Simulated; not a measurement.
# Effective band structure of NaDyS2, part 2 of 2

How much of the parent's band structure survives the superstructure in NaDyS2? Spin–orbit coupling is left out of the bands unless a step names it.

DFT, LDA+U, plane-wave PAW, default files, scalar-relativistic (the session's first sound run).

So far: Starting point; Unfolding onto the small cell.

In doubt: a part-filled 4f shell, where there is one, can sit in one of many states, so energies may not be the lowest and differences between runs may mislead; derivatives with an open 4f shell can jump between states, which bears on forces and vibrations.

## 2. Unfolding onto the small cell (continued)

The DOS has structure finer than the step of the table below, so its rows give means over 2 eV, whole bins alone (the curve runs from -24.4 to 6.32 eV). Peaks (eV: height): total -22.4: 60, -21.2: 14.1, -7.6: 16.8, 2.2: 14.0; S 3p -2.9: 2.66, -2.4: 3.92, -1.7: 6.32, -0.8: 4.73; Dy 4f -7.6: 16.6, -6.6: 12.9, -3.8: 12.6, 2.2: 13.2; S 3s -10.8: 8.40; Dy 5d -1.7: 1.79, 3.4: 1.67, 5.0: 2.52, 5.4: 1.97.

* holds the states left over by the projection beside any projected weight of its own, shared among the starred shells. Table of DOS by E, zero at the valence-band maximum; means over each step; 7 of 11 lines; values in states/eV/cell:

```tsv
E (eV)	total	S 3p	Dy 4f	S 3s	Dy 5d	Dy 6s	Na 3s
-22	5.99	0.0373	2.3e-4	0.0139	0.0133	0.00432	0.00324
-20	0.0119	9.4e-5	0	0	1.9e-5	5.5e-6	2.2e-6
-18	0	0	0	0	0	0	0
-16	0	0	0	0	0	0	0
-14	0	0	0	0	0	0	0
-12	0.495	0.00149	0.00193	0.342	0.0423	0.0772	0.0249
-10	1.51	0.00165	0.0167	1.20	0.207	0.0291	0.0273
-8	2.50	0.00117	2.47	0.0125	0.00192	7.9e-4	6.9e-4
-6	1.000	6.8e-4	0.996	6.4e-5	6.1e-5	4.0e-5	1.2e-5
-4	1.45	0.294	0.983	0.00620	0.106	0.0402	0.0143
-2	4.19	3.20	0.0280	0.0505	0.690	0.0830	0.0775
0	1.36	1.24	0.0276	0.00641	0.0565	0.00387	0.00715
2	2.95	0.0958	2.41	0.00586	0.374	0.0187	0.0210
4	2.29	0.253	0.0425	0.0851	1.54	0.0806	0.156
```

Simulated valence spectra by photon energy, shown to 13 eV, since a deeper line would dwarf them at some energies; the 100 % can be that line's tail at the edge; this run's widths, added to any smearing of the DOS itself: Gaussian 0.6 eV, Lorentzian 0.1 eV plus 0.05 an eV of depth. Intensity against binding energy, zero at the valence-band maximum; values in % of the maximum within 13 eV:

```tsv
binding energy (eV)	21.2 eV	60 eV	1486.7 eV	5414.7 eV
-1	1.15	0.896	0.475	1.04
0	11.9	5.74	2.01	3.88
1	79.3	33.5	10.5	23.0
2	81.8	30.3	10.5	27.8
3	47.5	23.8	12.8	25.4
4	8.55	40.3	39.2	39.1
5	1.43	5.16	4.72	5.64
6	2.15	17.4	17.1	17.5
7	7.09	69.3	69.2	67.5
8	5.41	53.5	53.3	53.2
9	0.683	6.89	6.37	10.9
10	-	7.62	6.33	27.4
11	-	21.1	17.3	94.6
12	-	4.56	3.46	17.8
```

Maxima picked by a test of local sharpness, so broad peaks and shoulders can be missing; peaks within 0.45 eV of a curve's cut are left out. Valence peaks, by row:

```tsv
photon energy (eV)	binding energy (eV)	height (% of the maximum within 13 eV)	main shell	its share (%)
21.2	7.507	10.08	Dy 4f	95.89
21.2	1.607	100	S 3p	67.57
60	22.41	176.6	Na 2p	89.08
60	10.86	22.33	S 3s	79.62
60	7.507	100	Dy 4f	99.05
60	3.757	54.07	Dy 4f	93.65
60	1.557	37.05	S 3p	80.11
1487	22.56	29.92	Dy 5p	71.75
1487	21.41	25.43	Dy 5p	87.72
1487	10.86	18.35	S 3s	81.73
1487	7.507	100	Dy 4f	99.48
1487	3.757	52.01	Dy 4f	97.78
1487	1.607	12.36	S 3p	55.9
5415	22.61	248.9	Dy 5p	95.74
5415	21.31	253	Dy 5p	98.46
5415	10.86	100	S 3s	89.07
5415	7.507	97.33	Dy 4f	96.63
5415	3.707	52.5	Dy 4f	90.6
5415	1.657	32.56	Dy 5d	46.62
```

The intensity has structure finer than the step of the table below, so its rows give means over 1 eV, whole bins alone (the curve runs from -24.4 to 1.42 eV). Peaks (eV: height): S K-beta -1.5: 99.9; S K-beta, E along x -1.6: 101; S K-beta, E along y -1.6: 103; S K-beta, E along z -1.2: 104; S L2,3 -10.8: 99.0.

Shapes are the site's partial DOS without matrix elements, which overweights lines from ligand s bands. Intensity against emission energy less the core level's binding energy, zero at the valence-band maximum; means over each step; values in % of the unpolarised maximum:

```tsv
emission energy less the core level's binding energy (eV)	S K-beta	S K-beta, E along x	S K-beta, E along y	S K-beta, E along z	S L2,3
-23	0.504	0.523	0.513	0.475	0.319
-22	0.605	0.621	0.629	0.566	0.382
-21	0.559	0.584	0.596	0.496	0.410
-20	0.287	0.298	0.306	0.256	0.224
-19	0.186	0.190	0.193	0.175	0.213
-18	0.163	0.165	0.166	0.158	0.255
-17	0.164	0.165	0.165	0.160	0.335
-16	0.176	0.176	0.177	0.173	0.473
-15	0.196	0.197	0.197	0.195	0.731
-14	0.226	0.226	0.226	0.225	1.29
-13	0.269	0.269	0.269	0.269	2.94
-12	0.344	0.341	0.341	0.351	13.4
-11	0.462	0.461	0.461	0.464	73.9
-10	0.514	0.516	0.516	0.509	22.8
-9	0.638	0.641	0.640	0.632	3.80
-8	0.880	0.887	0.887	0.868	1.96
-7	1.27	1.28	1.28	1.26	1.27
-6	1.98	2.01	1.99	1.95	0.561
-5	3.79	3.86	3.82	3.69	0.385
-4	11.9	12.3	12.0	11.3	0.390
-3	46.8	47.2	47.3	45.8	1.66
-2	84.5	86.3	86.9	80.1	1.89
-1	91.3	88.7	88.6	96.5	1.74
0	30.7	29.3	29.2	33.6	0.222
```

Sums over each group's atoms; left-over states aren't shared out by site. Site centres, by row:

```tsv
group	element	shell	occupied states	centre of occupied part (eV)	centre up to the window's top (eV)
Dy1	Dy	6s	0.477	-6.801	-1.416
Dy1	Dy	5p	5.865	-21.98	-21.98
Dy1	Dy	5d	2.234	-4.268	2.086
Dy1	Dy	4f	9.054	-6.448	-3.314
S2	S	3s	3.265	-10.6	-8.815
S2	S	3p	9.55	-1.82	-1.094
Na4	Na	3s	0.3102	-5.735	2.057
Na4	Na	2p	5.986	-22.41	-22.41
```

Window up to 6.3 eV. Shell moments, by row:

```tsv
element	shell	occupied states an atom	centre of occupied part (eV)	rms width of occupied part (eV)	centre up to the window's top (eV)	rms width up to the window's top (eV)
Dy	6s	0.477	-6.801	4.711	-1.416	6.798
Dy	5p	5.865	-21.98	0.7513	-21.98	0.7513
Dy	6p*	0.1813	-4.524	4.149	3.031	4.699
Dy	5d	2.234	-4.268	4.205	2.086	4.553
Dy	4f	9.054	-6.448	1.633	-3.314	4.458
S	3s	1.633	-10.6	2.044	-8.815	5.351
S	3p	4.775	-1.82	1.981	-1.094	2.784
Na	3s	0.3102	-5.735	4.749	2.057	5.427
Na	2p	5.986	-22.41	0.01768	-22.41	0.01768
Na	3p*	0.07262	-3.26	3.088	4.394	3.009
```

Shapes are the site's partial DOS without matrix elements, which overweights lines from ligand s bands. Emission peaks, by row:

```tsv
line	energy (eV)	height (%)
S K-beta	-1.507	100
S K-beta, E along x	-1.607	101.5
S K-beta, E along y	-1.607	102.7
S K-beta, E along z	-1.157	104.3
S L2,3	-10.81	100
```

The broadened DOS, unweighted empty DOS by E, zero at the valence-band maximum; read off at these points:

E (eV), broadened DOS, unweighted empty DOS (states/eV/cell) and a bar:
```
    -0.93       0.00 
    -0.63       0.00 
    -0.33       0.00 
    -0.03       0.00 
     0.37       0.00 
     0.67       0.00 
     0.97       0.00 
     1.27       0.00 
     1.57       0.14 #
     1.87       1.53 #######
     2.17       4.96 #######################
     2.47       6.38 ##############################
     2.57       6.15 #############################
     2.87       4.31 ####################
     3.17       2.45 ############
     3.47       1.94 #########
     3.77       1.93 #########
     4.07       2.09 ##########
     4.37       2.39 ###########
     4.77       3.06 ##############
     5.07       3.30 ###############
     5.37       3.39 ################
     5.67       3.40 ################
```

The spectra weight each projected shell by its atomic cross section (Dirac–Hartree–Slater) and angular factor, for unpolarised light with the analyser at 60° from the beam. Broadening, on top of any smearing of the DOS itself: a Gaussian of 0.6 eV and a Lorentzian of 0.1 eV plus 0.05 times the binding energy (full widths), Fermi edge at 77 K. Curves are cut 10 eV under the photon energy, above any shell that the free atom's threshold puts out of reach, or at the lower edge of the window: 9.8 eV at 21.2 eV, 24.4 eV at 60 eV, 24.4 eV at 1486.7 eV and 24.4 eV at 5414.7 eV. A star in tables and legends marks shells that hold the states left over by the projection (0.3 % of the filled ones), a stand-in for orbitals that the files don't project on. Dipole terms alone, which is rough above 3 keV; no background, satellites or final-state effects.

How the area divides among the shells (%):

```tsv
shell	21.2 eV	60 eV	1486.7 eV	5414.7 eV
Dy 5p	0.0	9.8	21.4	65.8
Dy 5d	25.0	1.8	2.3	2.9
Dy 4f	8.3	29.5	59.8	15.7
S 3s	0.0	3.9	6.6	10.9
S 3p	66.5	10.1	4.8	2.4
Na 2p	0.0	44.8	4.9	1.7
```

At this lattice the functional leaves a pressure of -3.6 GPa, which narrows the bands against the functional's own equilibrium.

## 3. With PBEsol

This step: DFT, PBEsol+U, plane-wave PAW, default files, scalar-relativistic.

The run is repeated with PBEsol on the same cell, to see how much the levels hang on the functional.

input.yaml reads:

```yaml
crystal:
  lattice:
    - [1.983546723, 1.1452012345, 6.59306123]
    - [-1.983546723, 1.1452012345, 6.59306123]
    - [0.0, -2.290402469, 6.59306123]
  atoms:
    - { symbol: Dy, position: [0.0, 0.0, 0.0], spin: 5.0 }
    - { symbol: S, position: [0.25704154, 0.25704154, 0.25704154] }
    - { symbol: S, position: [0.74295846, 0.74295846, 0.74295846] }
    - { symbol: Na, position: [0.5, 0.5, 0.5] }
magnetization:
  spin_polarized: true
kpoints:
  mp_grid: { grid: [8, 8, 8] }
scf:
  occupations: { method: fermi_dirac, width: 0.02 }
  n_extra_bands: 10
hamiltonian:
  xc: pbesol
  pseudopotentials: { kind: paw }
  hubbard: [{ species: Dy, l: f, u_eff: 6 }]
output:
  forces: true
  stress: true
  eigenstates:
    kpoints:
      - [0.0, 0.0, 0.0]
      - [-0.042149, -0.04263408, -0.08381275]
      - [-0.084298, -0.08526817, -0.1676255]
      - [-0.126447, -0.12790225, -0.25143825]
      - [-0.168596, -0.17053633, -0.335251]
      - [-0.210745, -0.21317042, -0.41906375]
      # [... 46 more points ...]
      - [-0.33715733, -0.42533, 0.080526]
      - [-0.42147267, -0.4684695, 0.0373865]
    e_range: [-12.0, 8.0]
    unfold: { supercell_matrix: [[1, 1, -2], [1, 0, -2], [0, 1, -2]] }
```

Started as:

```bash
> dft run input.yaml --threads 4 --pin off --max-ram 10240MiB --backend cpu --events-out ev --progress --plain --runs-dir out
```

Numbers of over 12 decimals in the logs are rounded to 6 here.

The log of the run:

```text
[...]
Crystal: 4 atoms, lattice volume = 89.859 Å³
Basis set: ecut = 420 eV, 1769 PW (Γ), FFT grids on a1−a3, a2−a3, a3, exchange–correlation on 54×54×96 points (8 copies of the dense FFT grid, shifted against one another)
Bands: 31, of which v1, the nominal top of the filled ones, is band 21 counted from 1 (20 counted from 0)
Symmetry: 12 space group operations
[...]
k-points: 65 of 512
[...]
SCF iter   1: F=—  HF=-13748.183676 eV  |F-HF|=—  |Δ(HF+E_count)|=         —  Δρ=3.77e-2 (↑2.53e-2 ↓3.77e-2)  dr2=1.39e0  dr2_m=5.12e-1  M=5.000 μB ∫|m|=5.000 μB  β_m=0.30  ethr=3.10e-3  ⟨swp⟩=6.0  Hψ=16693  notcnv=0
[...]
SCF iter   7: F=—  HF=-13748.662798 eV  |F-HF|=—  |Δ(HF+E_count)|=   1.75e-4  Δρ=1.02e-4 (↑8.95e-5 ↓1.02e-4)  dr2=4.01e-5  dr2_m=1.22e-6  M=5.000 μB ∫|m|=5.102 μB  β_m=0.85  ethr=1.20e-6  ⟨swp⟩=2.0  Hψ=6718  notcnv=0
Symmetry: 4 space group operations
k-points: 150 of 512
[...]
SCF iter   1: F=—  HF=-13748.690091 eV  |F-HF|=—  |Δ(HF+E_count)|=         —  Δρ=1.69e-2 (↑2.35e-4 ↓1.69e-2)  dr2=4.02e-2  dr2_m=5.98e-2  M=5.000 μB ∫|m|=5.095 μB  ethr=2.44e-6  ⟨swp⟩=9.2  Hψ=58912  notcnv=0  defer=649
[...]
SCF iter  10: F=-13748.698943 eV  HF=-13748.698943 eV  |F-HF|=1.18e-8  |Δ(HF+E_count)|=   4.59e-7  Δρ=2.39e-6 (↑2.04e-6 ↓2.39e-6)  dr2=7.65e-9  dr2_m=1.74e-9  M=5.000 μB ∫|m|=5.097 μB  ethr=2.44e-10  ⟨swp⟩=5.6  Hψ=44773  notcnv=0
SCF 1 converged in 10 iterations: F = -13748.698943 eV  dr2 = 7.65e-9
[...]
NSCF: frozen V_eff on 54 k-points
SCF converged after 17 iterations (7 of them in the search for the orbital order of the open f shells)
Magnetization: 5.0000 μB (23.0000 up, 18.0000 down)
Absolute magnetization: 5.0957 μB (∫|ρ↑−ρ↓|, with the PAW one-centre terms)
[...]
Per-site moments (μB) at R_I (Å): [(4.983295978879, 1.131408), (-0.018587, 1.131408), (-0.018587, 1.131408), (-0.00133129, 1.198470)]
Free energy (F): -13748.698943 eV
[...]
Internal energy: -13748.698943 eV  (E = F + TS)
E sigma→0 (E₀):  -13748.698943 eV
Fermi energy:    7.627367 eV
[...]
--- Forces (eV/Å), atoms counted from 1 ---
  atom   1  Dy    -0.00000000     0.00000000    -0.00000000
  atom   2  S      0.01031979     0.00595813     0.17834576
  atom   3  S     -0.01031979    -0.00595813    -0.17834576
  atom   4  Na     0.00000000     0.00000000    -0.00000000
  max |Σ_I F_I| component: 5.05e-29 eV/Å
--- Stress (GPa, compression-positive) ---
       -1.475185       0.091257      -0.071504
        0.091257      -1.580560      -0.041283
       -0.071485      -0.041272      -1.122675
  P = ⅓ Tr σ = -1.3928 GPa (-13.928 kbar)
--- Band table (eV; the first three rows and the last of 300) ---
  k-point 0 ↑: bands = [... 17 lower, 3.0970, 4.8041, 4.8305, 6.5168, 6.6338, 6.6487, 9.9123, 9.9177, ... 6 higher]
  k-point 1 ↑: bands = [... 17 lower, 3.2899, 4.6183, 4.8786, 5.9196, 6.4333, 6.5330, 9.8044, 10.2655, ... 6 higher]
  k-point 2 ↑: bands = [... 17 lower, 3.7162, 4.4148, 4.7336, 4.9627, 6.0927, 6.2328, 9.4842, 10.9165, ... 6 higher]
  k-point 149 ↓: bands = [... 17 lower, 6.4567, 9.1303, 9.1896, 9.4892, 9.4967, 10.0109, 10.3489, 10.3920, ... 6 higher]
Occupation matrices written to <dir>
```

Wall time 33 s (4 threads of Arm Neoverse V2, shared host); peak memory 1 GiB; 2 min of CPU time.

This step gave:

```yaml
free_energy: -13748.6989 eV
fermi_energy: 7.627 eV
absolute_magnetization: 5.096 μB
site_moments: 4.983, -0.01859, -0.01859, -0.001331 μB
pressure: -1.393 GPa
gap_on_the_k_mesh: 1.946 eV
```

A(k,E), total, spin up over k along the path and E. Zero: valence-band maximum.

Ten even steps from '0' (0.02 eV⁻¹) to '9' (2.70 eV⁻¹), each cell a mean:
```
001100111133321000012010133211
001222213325411000111212222321
323222234310132232146313210132
221024543012234222431473232225
145521000233223422344201222210
962000000211244688410000012100
002220012000000000111000100120
000002210000000000000000000002
000000000000000000000000000000
974100000000003698520000000000
024566653222454301333111111256
112211124344223111243565567631
001233333554430000022000133333
000000000000000000001333200000
000000000000000000000000000000
000000000000000000000000000000
222211111122222222221111111111
444444444444444444444444444444
777777777777777777777777777777
000000000000000000000000000000
000000000000000000000000000000
000000001111000000000232211100
```
Columns: k along the path (Å⁻¹) from 0 to 5.00 (not evenly spaced); rows upwards: E (eV) from -10.7 to 8.14.

Peaks of A(k,E) at the labelled points: for each region the eleven nearest the zero at most, each over 6 % of that point's highest, and the highest may be left out; weight and spread sum the levels within three half widths or 0.3 eV, so near peaks share levels. Peaks of the spectral function, the first 40 of 66 rows:

```tsv
point	weight on	E (eV)	A (1/eV)	weight near the peak	rms spread of levels (eV)
Γ	total	-4	1.82	0.509	0
Γ	total	-3.68	1.982	0.738	0.078
Γ	total	-1.78	1.428	0.533	0.053
Γ	total	-0.04	10.69	4.64	0.082
Γ	total	2.56	3.816	1.535	0.139
Γ	total	2.86	3.977	1.006	0.01
Γ	total	3.28	5.928	1.845	0.047
Γ	total	3.7	8.717	3.893	0.085
Γ	total	4.12	3.207	1.599	0.131
Γ	total	5.7	4.065	1.306	0.08
Γ	total	6.12	4.338	1.281	0.002
X	total	-3.92	2.079	1.084	0.104
X	total	-3.76	2.196	1.157	0.12
X	total	-2.38	5.14	1.865	0.042
X	total	-1.4	1.483	0.501	0.103
X	total	-0.88	11.63	3.698	0.014
X	total	1.98	2.918	1.49	0.128
X	total	2.24	3.702	2.489	0.176
X	total	2.38	4.109	1.755	0.085
X	total	2.82	3.102	1.001	0.04
X	total	3.32	1.832	0.501	0
X	total	4.98	2.659	0.799	0.087
U	total	-3.94	2.015	1.006	0.096
U	total	-3.76	2.062	1.006	0.096
U	total	-3.04	1.619	0.485	0.031
U	total	-2.16	7.741	2.943	0.056
U	total	-1.66	3.518	1.108	0.039
U	total	-0.98	2.526	1.51	0.125
U	total	-0.72	3.158	1.51	0.125
U	total	2.42	3.992	1.548	0.074
U	total	2.82	4.709	2.115	0.128
U	total	3.32	1.9	0.499	0
U	total	4.92	2.496	0.878	0.049
K	total	-3.78	2.159	0.996	0.078
K	total	-2.98	0.672	0.139	0.04
K	total	-2.18	6.969	3.284	0.1
K	total	-1.76	3.32	0.953	0.034
K	total	-1.36	1.346	0.269	0.03
K	total	-0.92	4.566	1.416	0.015
K	total	2.36	3.258	1.004	0.027
```

Edge weights, by row:

```tsv
state (among the solved points)	E (eV)	k1	k2	k3	weight
valence top	0	0	0	0	0.948
valence top	0	0	0	0.5	0.052
conduction bottom	1.969	0.497	0	0.497	0.734
conduction bottom	1.969	0.497	0	0.997	0.266
```

Levels are drawn here with a half width of 0.1 eV, so heights of A(k,E) don't compare between steps with other widths.

The two runs compared:

```tsv
quantity	this run	base run	difference
gap on the k-mesh (eV)	1.9463	1.8750	0.0713
```

One result that differs is the gap on the k-mesh, 1.95 eV against 1.88 eV.

At this level the gap is 1.95 eV on the k-mesh of the self-consistent run, which can miss the band edges. The cell carries a net spin moment of 5.00 μB and an absolute one of 5.10 μB. Forces of up to 0.18 eV/Å remain, so this geometry is not at rest at this level.

## 4. Summary of results

```json
{"least gap of the main run, on its meshes and path": "1.88 eV", "valence top among the solved points": "0.00 eV, weight 0.95 at (0.00, 0.00, 0.00) of the small cell's zone", "conduction bottom among the solved points": "1.93 eV, weight 0.73 at (0.50, 0.00, 0.50) of the small cell's zone", "weight of the stored levels near the edges (6 eV each way at most) held by levels of under half a state": "26 %, in 11.5 levels a point", "strongest listed peak within 13 eV of the zero, at 1486.7 eV": "7.5 eV binding, mostly Dy 4f", "strongest listed peak within 13 eV of the zero, at 21.2 eV": "1.6 eV binding, mostly S 3p", "Dy 4f centre of the filled part": "-6.45 eV (9.1 states an atom)"}
```

What this shows: In NaDyS2, 22 % of the unfolded weight of the stored levels near the edges (6 eV each way at most) lies in levels of weight 0.8 or more, which follow one band of the small cell, and 26 % in levels under 0.5 (counting the strongest levels, 40 or so a point); close or degenerate levels can share a band's weight without a visible splitting, and the cell has a gap of 1.88 eV. At 21.2 eV the valence spectrum has its highest listed peak within 9.35 eV at 1.6 eV (S 3p). At 1486.7 eV the valence spectrum has its highest listed peaks within 13 eV at 3.8 eV (Dy 4f) and 7.5 eV (Dy 4f). The shell named is the one with most of the intensity, cross sections included, not always the one with most states there. With PBEsol, the gap moves from 1.88 to 1.95 eV. The state is magnetic, reached from one typed start; no other magnetic start was tried. The structure comes from a computed Materials Project entry, not from a measurement. Band theory can't give the multiplets or the screened and unscreened peaks that open f shells show in photoemission, so the f part is a rough guide. Spin–orbit coupling is left out, which matters for the heavy atoms here. Semilocal Kohn–Sham gaps are too small. The small cell is a construct: the lattice that results if the sites told apart by the superstructure are taken as alike. No such crystal need exist. Point labels of the unfolded spectra are those of the small cell's ideal zone; band tables of other cells use their own zones, and a strained cell shifts the points a little. In an ordered cell, fractional weights come from the new period, which folds the small cell's bands onto each other and mixes them.

[Logs are printed without paths, hosts, clocks, repeated set-up lines and the standing remarks that a program may print on its own settings, such as how far it seeks lower states.]

[Hosts, paths, dates, database ids (printed as entryN), source tags and the programs' standing remarks are cut or masked in the printed files.]

[Maps of the electrostatic potential energy from the program leave out the sawtooth potential of an applied field or a dipole correction, so their vacuum need not be flat; work functions include it.]
